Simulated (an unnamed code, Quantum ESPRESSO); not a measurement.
# The work function of Ir(111), 5 layers, one monolayer of Cl on top sites, level by level, part 4 of 6

Wanted: work functions and the surface dipole of Ir(111), 5 layers, one monolayer of Cl on top sites at several levels, with their cost.

Quantum ESPRESSO 7.5; plane-wave DFT, PBE, GBRV ultrasoft pseudopotentials; geometry and cross-check by the unnamed code with PAW datasets.

So far. Step 7 (Projections on atomic orbitals): The atomic orbitals miss 0.1 % of the occupied states; for empty states the projections can miss much more. Step 8 (Ground state: open boundaries by the effective …): More iterations help only where the error still falls; otherwise the mixing, the start or the set-up has to change.

## (9) Self-consistent run: rev-vdW-DF2, GBRV ultrasoft

Next, another level on the same atoms.

Level of this step: plane-wave DFT, rev-vdW-DF2, GBRV ultrasoft pseudopotentials made under PBE (Quantum ESPRESSO 7.5). input_dft overrides the functional of the files.

Input file gbrv-vdw-df2-b86r.in:

```
&control
  prefix = 'gbrv-vdw-df2-b86r'
  outdir = './out'
  pseudo_dir = './pseudo'
  calculation = 'scf'
  tprnfor = .true.
/
&system
  ibrav = 0
  nat = 6
  ntyp = 2
  ecutwfc = 40
  ecutrho = 200
  input_dft = 'vdw-df2-b86r'
  occupations = 'smearing'
  smearing = 'mv'
  degauss = 0.02
  assume_isolated = 'esm'
  esm_bc = 'bc1'
/
&electrons
  conv_thr = 1e-07
  mixing_beta = 0.4
  electron_maxstep = 120
  mixing_mode = 'local-TF'
/
ATOMIC_SPECIES
  Ir  192.2170  ir_pbe_v1.2.uspp.F.UPF
  Cl  35.4500  cl_pbe_v1.4.uspp.F.UPF
CELL_PARAMETERS angstrom
  2.71529003979442 0.00000000000000 0.00000000000000
  1.35764501989721 2.35151015310483 0.00000000000000
  0.00000000000000 0.00000000000000 27.86810013480000
ATOMIC_POSITIONS crystal
  Ir  0.666666666667 0.666666666667 -0.200402619071
  Ir  0.000000000000 0.000000000000 -0.120848396771
  Ir  0.333333333333 0.333333333333 -0.041294174371
  Ir  0.666666666667 0.666666666667 0.039857098948
  Ir  0.000000000000 -0.000000000000 0.119061832069
  Cl  -0.000000000000 -0.000000000000 0.200402619071
K_POINTS automatic
  12 12 1 0 0 0
```

Command:

```sh
> OMP_NUM_THREADS=1 mpirun -n 4 pw.x -nk 4 -in gbrv-vdw-df2-b86r.in > gbrv-vdw-df2-b86r.out
```

Log:

```text
[banner, memory and clock lines left out]
Program PWSCF v.7.5 starts
[citation notice left out]

[...]
Message from routine setup:
[...]
bravais-lattice index     =            0
     lattice parameter (alat)  =       5.1312  a.u.
     unit-cell volume          =    1200.7900 (a.u.)^3
     number of atoms/cell      =            6
     number of atomic types    =            2
     number of electrons       =        82.00
     number of Kohn-Sham states=           49
     kinetic-energy cutoff     =      40.0000  Ry
     charge density cutoff     =     200.0000  Ry
     scf convergence threshold =      1.0E-07
     mixing beta               =       0.4000
     number of iterations used =            8  local-TF  mixing
     Exchange-correlation= VDW-DF2-B86R
                           (   1   4  26   0   2   0   0)

     Effective Screening Medium Method
     Boundary Conditions: Vacuum-Slab-Vacuum
     total charge in unit cell        =   0.0000
     grid points for fit at edges     =        4

[...]
PseudoPot. # 1 for Ir read from file:
     ./pseudo/ir_pbe_v1.2.uspp.F.UPF
     Pseudo is Ultrasoft + core correction, Zval = 15.0
     Generated by new atomic code, or converted to UPF format
     Using radial grid of  983 points,  7 beta functions with:
                l(1) =   0
                l(2) =   0
                l(3) =   1
                l(4) =   1
                l(5) =   1
                l(6) =   2
                l(7) =   2
     Q(r) pseudized with  8 coefficients,  rinner =    1.400   1.400   1.400
                                                       1.400   1.400

     PseudoPot. # 2 for Cl read from file:
     ./pseudo/cl_pbe_v1.4.uspp.F.UPF
     Pseudo is Ultrasoft + core correction, Zval =  7.0
     Generated by new atomic code, or converted to UPF format
     Using radial grid of  909 points,  6 beta functions with:
                l(1) =   0
                l(2) =   0
                l(3) =   1
                l(4) =   1
                l(5) =   2
                l(6) =   2
     Q(r) pseudized with  8 coefficients,  rinner =    1.300   1.300   1.300
                                                       1.300   1.300

     atomic species   valence    mass     pseudopotential
     Ir               15.00   192.21700     Ir( 1.00)
     Cl                7.00    35.45000     Cl( 1.00)

      6 Sym. Ops. (no inversion) found

[...]
number of k points=    19  Marzari-Vanderbilt smearing, width (Ry)=  0.0200
[...]
Dense  grid:    57507 G-vectors     FFT dimensions: (  24,  24, 240)

     Smooth grid:    41127 G-vectors     FFT dimensions: (  24,  24, 216)

     Initial potential from superposition of free atoms

     starting charge      79.4998, renormalised to      82.0000

     negative rho (up, down):  1.894E+00 0.000E+00

     %%%%%%%%%%%%%%%%%%%%%%%%%%%%%%%%%%%%%%%%%%%%%%%%%%%%%%%%%%%%%%%%%%%%%%%%
     %                                                                      %
     % You are using vdW-DF, which was implemented by the Thonhauser group. %
     % possible and the two reviews that describe the various versions:     %
     %                                                                      %
     %                                                                      %
     % If you are calculating stress with vdW-DF, please also cite:         %
     %                                                                      %
     %                                                                      %
     %%%%%%%%%%%%%%%%%%%%%%%%%%%%%%%%%%%%%%%%%%%%%%%%%%%%%%%%%%%%%%%%%%%%%%%%

     %%%%%%%%%%%%%%%%%%%%%%%%%%%%%%%%%%%%%%%%%%%%%%%%%%%%%%%%%%%%%%%%%%%%%%%%
     %                                                                      %
     %  vdW-DF NEWS:                                                        %
     %                                                                      %
     %  * vdW-DF3 is now available. DOI: 10.1021/acs.jctc.0c00471           %
     %    use with input_dft = 'vdW-DF3-opt1' or 'vdW-DF3-opt2'             %
     %                                                                      %
     %  * Unscreened and range-separated hybrid vdW-DF-cx functionals       %
     %    DOI: 10.1063/1.4986522 and 10.1088/1361-648X/ac2ad2               %
     %    use with input_dft = 'vdW-DF-cx0'    and 'vdW-DF-ahcx'            %
     %  * Unscreened and range-separated hybrid vdW-DF2-b86r functionals    %
     %    DOI: 10.1063/1.4986522 and DOI: 10.1103/PhysRevX.12.041003        %
     %    use with input_dft = 'vdW-DF2-br0' and 'vdW-DF2-ahbr'             %
     %                                                                      %
     %%%%%%%%%%%%%%%%%%%%%%%%%%%%%%%%%%%%%%%%%%%%%%%%%%%%%%%%%%%%%%%%%%%%%%%%

     Starting wfcs are   64 randomized atomic wfcs

     Self-consistent Calculation

     iteration #  1     ecut=    40.00 Ry     beta= 0.40
     Davidson diagonalization with overlap
     c_bands:  5 eigenvalues not converged
     c_bands:  3 eigenvalues not converged
     ethr =  1.00E-02,  avg # of iterations = 21.1

     negative rho (up, down):  1.961E+00 0.000E+00

     total energy              =    -842.67447217 Ry
     estimated scf accuracy    <    1574.08950111 Ry

     iteration #  2     ecut=    40.00 Ry     beta= 0.40
[...]
c_bands:  5 eigenvalues not converged
     c_bands:  2 eigenvalues not converged
     c_bands:  2 eigenvalues not converged
     c_bands:  1 eigenvalues not converged
[...]
negative rho (up, down):  1.941E+00 0.000E+00

[...]
total energy              =    -658.92728297 Ry
     estimated scf accuracy    <    4615.68597500 Ry

     iteration #  3     ecut=    40.00 Ry     beta= 0.40
[...]
c_bands:  2 eigenvalues not converged
     c_bands:  1 eigenvalues not converged
     c_bands:  2 eigenvalues not converged
     c_bands:  3 eigenvalues not converged
[...]
negative rho (up, down):  2.825E+00 0.000E+00

[...]
total energy              =   -1309.96117800 Ry
     estimated scf accuracy    <    4271.64893634 Ry

     iteration #  4     ecut=    40.00 Ry     beta= 0.40
[...]
negative rho (up, down):  2.799E+00 0.000E+00

[...]
total energy              =   -1526.24957368 Ry
     estimated scf accuracy    <   20838.85428512 Ry

     iteration #  5     ecut=    40.00 Ry     beta= 0.40
[...]
negative rho (up, down):  3.111E+00 0.000E+00

[...]
total energy              =   -1355.33200357 Ry
     estimated scf accuracy    <   21134.42649149 Ry

     iteration #  6     ecut=    40.00 Ry     beta= 0.40
[...]
negative rho (up, down):  3.717E+00 0.000E+00

[...]
total energy              =   -1242.20367681 Ry
     estimated scf accuracy    <   19758.22985840 Ry

[...]
iteration # 84     ecut=    40.00 Ry     beta= 0.40
[...]
negative rho (up, down):  1.611E+00 0.000E+00

[...]
total energy              =    -942.07340300 Ry
     estimated scf accuracy    <       0.00000052 Ry

     iteration # 85     ecut=    40.00 Ry     beta= 0.40
[...]
negative rho (up, down):  1.611E+00 0.000E+00

[...]
total energy              =    -942.07338031 Ry
     estimated scf accuracy    <       0.00000054 Ry

     iteration # 86     ecut=    40.00 Ry     beta= 0.40
[...]
negative rho (up, down):  1.611E+00 0.000E+00

[...]
total energy              =    -942.07337252 Ry
     estimated scf accuracy    <       0.00000024 Ry

     iteration # 87     ecut=    40.00 Ry     beta= 0.40
[...]
negative rho (up, down):  1.611E+00 0.000E+00

[...]
End of self-consistent calculation

          k = 0.0000 0.0000 0.0000 (  5087 PWs)   bands (ev):

   -55.2502 -55.1178 -54.8470 -54.6457 -54.6457 -54.6336 -54.6175 -54.6175
   -54.4883 -54.4883 -54.4341 -54.4341 -54.2456 -54.1221 -54.1221 -23.3174
   -15.8109 -14.8941 -13.7222 -13.2166 -13.0137 -12.0911  -9.4758  -9.3360
    -9.1548  -9.1548  -8.9498  -8.9498  -8.9281  -8.9281  -8.8011  -8.5939
    -8.5939  -8.3099  -8.3099  -7.5083  -6.7257  -6.7257  -6.5281  -6.5281
    -6.1386  -6.1386  -5.4466  -5.4147  -5.4147  -4.7100  -4.7100  -4.1720
    -4.1720

          k = 0.0000 0.0962 0.0000 (  5085 PWs)   bands (ev):

   -55.2362 -55.1106 -54.8533 -54.6942 -54.6566 -54.6562 -54.6282 -54.6281
   -54.5265 -54.4973 -54.4726 -54.4434 -54.2424 -54.1620 -54.1318 -23.1903
   -15.5422 -14.6373 -13.4646 -12.9539 -12.7472 -11.9911  -9.6949  -9.5348
    -9.3487  -9.1233  -9.0312  -8.9493  -8.8757  -8.7989  -8.7102  -8.6197
    -8.4060  -8.4007  -8.1109  -7.9570  -7.0620  -6.9356  -6.6593  -6.5582
    -6.3540  -6.0978  -5.9248  -5.4186  -5.0671  -4.7084  -4.5342  -4.2600
    -3.6002

[...]
the Fermi energy is    -5.3755 ev

!    total energy              =    -942.07336647 Ry
     estimated scf accuracy    <       0.00000002 Ry
     smearing contrib. (-TS)   =       0.00116073 Ry
     internal energy E=F+TS    =    -942.07452719 Ry

     The total energy is F=E-TS. E is the sum of the following terms:
     one-electron contribution =   28828.63183346 Ry
     hartree contribution      =  -14425.13673064 Ry
     xc contribution           =    -261.39118851 Ry
     ewald contribution        =  -15084.17844150 Ry

     convergence has been achieved in  87 iterations

     negative rho (up, down):  1.611E+00 0.000E+00

     Forces acting on atoms (cartesian axes, Ry/au):

     atom    1 type  1   force =     0.00000000    0.00000000    0.01057640
     atom    2 type  1   force =     0.00000000    0.00000000   -0.00491223
     atom    3 type  1   force =     0.00000000    0.00000000    0.00058054
     atom    4 type  1   force =     0.00000000    0.00000000    0.00022441
     atom    5 type  1   force =     0.00000000    0.00000000   -0.00560079
     atom    6 type  2   force =    -0.00000000   -0.00000000   -0.00095380

     Total force =     0.012987     Total SCF correction =     0.001655
     SCF correction compared to forces is large: reduce conv_thr to get better values

[...]
```

Read from the output:

```
free energy                                                    : -12817.5611 eV
Fermi energy                                                   : -5.375 eV
vacuum line at the lower end of the cell, over the Fermi level : 5.737 eV
vacuum line at the upper end of the cell, over the Fermi level : 5.014 eV
```

The potential energy, planar mean oscillates, so the rows of the table below give means over windows of 2.27 Å about each position, cut where the curve ends. Its maxima inside the range that stand out by 2 % of the span (Å: eV): -4.5: -1.53, -2.2: -1.79, 0.0: -1.30, 2.2: -1.84, 4.5: 0.679. Its minima: -5.6: -26.6, -3.4: -27.0, -1.2: -26.9, 1.2: -26.9, 3.4: -26.7, 5.6: -22.7.

Electrostatic potential energy of an electron; zero at the Fermi level. Table of potential energy, planar mean by z; means over each step:

z (Å), potential energy, planar mean (eV) and a bar from the least value:
```
   -12.79        5.7 ##############################
   -10.53        5.7 ##############################
    -8.26        5.5 ##############################
    -5.99      -11.8 ###
    -3.72      -13.8 
    -1.45      -13.7 
     0.82      -13.6 
     3.09      -13.5 
     5.36       -8.0 #########
     7.63        4.6 ############################
     9.90        5.0 #############################
    12.17        5.0 #############################
```

The vacuum levels are read from the outermost 0.7 Å of the cell on either side.

## (10) SCF with pw.x: LDA, GBRV ultrasoft

Level of this step: plane-wave DFT, LDA, GBRV ultrasoft pseudopotentials (Quantum ESPRESSO 7.5).

gbrv-lda.in is the input of step 9 with these lines changed:

```diff
@@ -1,3 +1,3 @@
 &control
-  prefix = 'gbrv-vdw-df2-b86r'
+  prefix = 'gbrv-lda'
   outdir = './out'
@@ -13,3 +13,2 @@
   ecutrho = 200
-  input_dft = 'vdw-df2-b86r'
   occupations = 'smearing'
@@ -27,4 +26,4 @@
 ATOMIC_SPECIES
-  Ir  192.2170  ir_pbe_v1.2.uspp.F.UPF
-  Cl  35.4500  cl_pbe_v1.4.uspp.F.UPF
+  Ir  192.2170  ir_lda_v1.2.uspp.F.UPF
+  Cl  35.4500  cl_lda_v1.4.uspp.F.UPF
 CELL_PARAMETERS angstrom
```

Command:

```sh
> OMP_NUM_THREADS=1 mpirun -n 4 pw.x -nk 4 -in gbrv-lda.in > gbrv-lda.out
```

Log:

```text
[banner, memory and clock lines left out]
Program PWSCF v.7.5 starts

          URL

     Message from routine setup:
     using ibrav=0 with symmetry is DISCOURAGED, use correct ibrav instead

     G-vector sticks info

     bravais-lattice index     =            0
     lattice parameter (alat)  =       5.1312  a.u.
     unit-cell volume          =    1200.7900 (a.u.)^3
     number of atoms/cell      =            6
     number of atomic types    =            2
     number of electrons       =        82.00
     number of Kohn-Sham states=           49
     kinetic-energy cutoff     =      40.0000  Ry
     charge density cutoff     =     200.0000  Ry
     scf convergence threshold =      1.0E-07
     mixing beta               =       0.4000
     number of iterations used =            8  local-TF  mixing
     Exchange-correlation=  SLA  PZ   NOGX NOGC
                           (   1   1   0   0   0   0   0)

     Effective Screening Medium Method
     Boundary Conditions: Vacuum-Slab-Vacuum
     total charge in unit cell        =   0.0000
     grid points for fit at edges     =        4

     celldm(1)=   5.131155  celldm(2)=   0.000000  celldm(3)=   0.000000
     celldm(4)=   0.000000  celldm(5)=   0.000000  celldm(6)=   0.000000

     crystal axes: (cart. coord. in units of alat)
               a(1) = (   1.000000   0.000000   0.000000 )
               a(2) = (   0.500000   0.866025   0.000000 )
               a(3) = (   0.000000   0.000000  10.263397 )

     reciprocal axes: (cart. coord. in units 2 pi/alat)
               b(1) = (  1.000000 -0.577350  0.000000 )
               b(2) = (  0.000000  1.154701  0.000000 )
               b(3) = (  0.000000  0.000000  0.097434 )

     PseudoPot. # 1 for Ir read from file:
     ./pseudo/ir_lda_v1.2.uspp.F.UPF
     Pseudo is Ultrasoft + core correction, Zval = 15.0
     Generated by new atomic code, or converted to UPF format
     Using radial grid of  983 points,  7 beta functions with:
                l(1) =   0
                l(2) =   0
                l(3) =   1
                l(4) =   1
                l(5) =   1
                l(6) =   2
                l(7) =   2
     Q(r) pseudized with  8 coefficients,  rinner =    1.400   1.400   1.400
                                                       1.400   1.400

     PseudoPot. # 2 for Cl read from file:
     ./pseudo/cl_lda_v1.4.uspp.F.UPF
     Pseudo is Ultrasoft + core correction, Zval =  7.0
     Generated by new atomic code, or converted to UPF format
     Using radial grid of  909 points,  6 beta functions with:
                l(1) =   0
                l(2) =   0
                l(3) =   1
                l(4) =   1
                l(5) =   2
                l(6) =   2
     Q(r) pseudized with  8 coefficients,  rinner =    1.300   1.300   1.300
                                                       1.300   1.300

[...]
estimated scf accuracy    <      62.12900318 Ry

     iteration #112     ecut=    40.00 Ry     beta= 0.40
     Davidson diagonalization with overlap
     ethr =  7.88E-03,  avg # of iterations =  1.0

     negative rho (up, down):  1.813E+00 0.000E+00

     total energy              =    -942.78644058 Ry
     estimated scf accuracy    <      94.93919030 Ry

     iteration #113     ecut=    40.00 Ry     beta= 0.40
     Davidson diagonalization with overlap
     ethr =  7.88E-03,  avg # of iterations =  1.1

     negative rho (up, down):  1.788E+00 0.000E+00

     total energy              =    -942.99538482 Ry
     estimated scf accuracy    <     102.67270121 Ry

     iteration #114     ecut=    40.00 Ry     beta= 0.40
     Davidson diagonalization with overlap
     ethr =  7.88E-03,  avg # of iterations =  1.0

     negative rho (up, down):  1.744E+00 0.000E+00

     total energy              =    -942.68360393 Ry
     estimated scf accuracy    <      90.17495794 Ry

     iteration #115     ecut=    40.00 Ry     beta= 0.40
     Davidson diagonalization with overlap
     ethr =  7.88E-03,  avg # of iterations =  1.0

     negative rho (up, down):  1.743E+00 0.000E+00

     total energy              =    -942.86919962 Ry
     estimated scf accuracy    <      34.02731182 Ry

     iteration #116     ecut=    40.00 Ry     beta= 0.40
     Davidson diagonalization with overlap
     ethr =  7.88E-03,  avg # of iterations =  1.0

     negative rho (up, down):  2.267E+00 0.000E+00

     total energy              =    -942.77415113 Ry
     estimated scf accuracy    <      84.26200971 Ry

     iteration #117     ecut=    40.00 Ry     beta= 0.40
     Davidson diagonalization with overlap
     c_bands:  3 eigenvalues not converged
     ethr =  7.88E-03,  avg # of iterations =  4.3

     negative rho (up, down):  2.118E+00 0.000E+00

     total energy              =    -944.95727658 Ry
     estimated scf accuracy    <      31.88798460 Ry

     iteration #118     ecut=    40.00 Ry     beta= 0.40
     Davidson diagonalization with overlap
     ethr =  7.88E-03,  avg # of iterations =  1.1

     negative rho (up, down):  2.285E+00 0.000E+00

     total energy              =    -943.89585934 Ry
     estimated scf accuracy    <      25.26482653 Ry

     iteration #119     ecut=    40.00 Ry     beta= 0.40
     Davidson diagonalization with overlap
     ethr =  7.88E-03,  avg # of iterations =  1.5

     negative rho (up, down):  2.259E+00 0.000E+00

     total energy              =    -945.16017314 Ry
     estimated scf accuracy    <      47.53812210 Ry

     iteration #120     ecut=    40.00 Ry     beta= 0.40
     Davidson diagonalization with overlap
     ethr =  7.88E-03,  avg # of iterations =  2.9

     negative rho (up, down):  2.398E+00 0.000E+00

     total energy              =    -948.69675151 Ry
     estimated scf accuracy    <      41.40558526 Ry

     End of self-consistent calculation

     convergence NOT achieved after 120 iterations: stopping

     XML data file, charge density

Note: The following floating-point exceptions are signalling: IEEE_DIVIDE_BY_ZERO IEEE_UNDERFLOW_FLAG
Note: The following floating-point exceptions are signalling: IEEE_DIVIDE_BY_ZERO IEEE_UNDERFLOW_FLAG
Note: The following floating-point exceptions are signalling: IEEE_DIVIDE_BY_ZERO IEEE_UNDERFLOW_FLAG
Note: The following floating-point exceptions are signalling: IEEE_DIVIDE_BY_ZERO IEEE_UNDERFLOW_FLAG
```

The run ended without convergence. The estimated SCF accuracy went from 1.54e+03 Ry in the first cycle kept to 6.46 Ry at best and 41.4 Ry in the last.

More iterations help only where the error still falls; otherwise the mixing, the start or the set-up has to change.

(Continued in part 5 of 6.)

[Logs are printed without paths, hosts, clocks, repeated set-up lines and the standing remarks that a program may print on its own settings, such as how far it seeks lower states.]

[Hosts, paths, dates, database ids (printed as entryN), source tags and the programs' standing remarks are cut or masked in the printed files.]

[Maps of the electrostatic potential energy from the unnamed code leave out the sawtooth potential of an applied field or a dipole correction, so their vacuum need not be flat; planar profiles and work functions include it.]
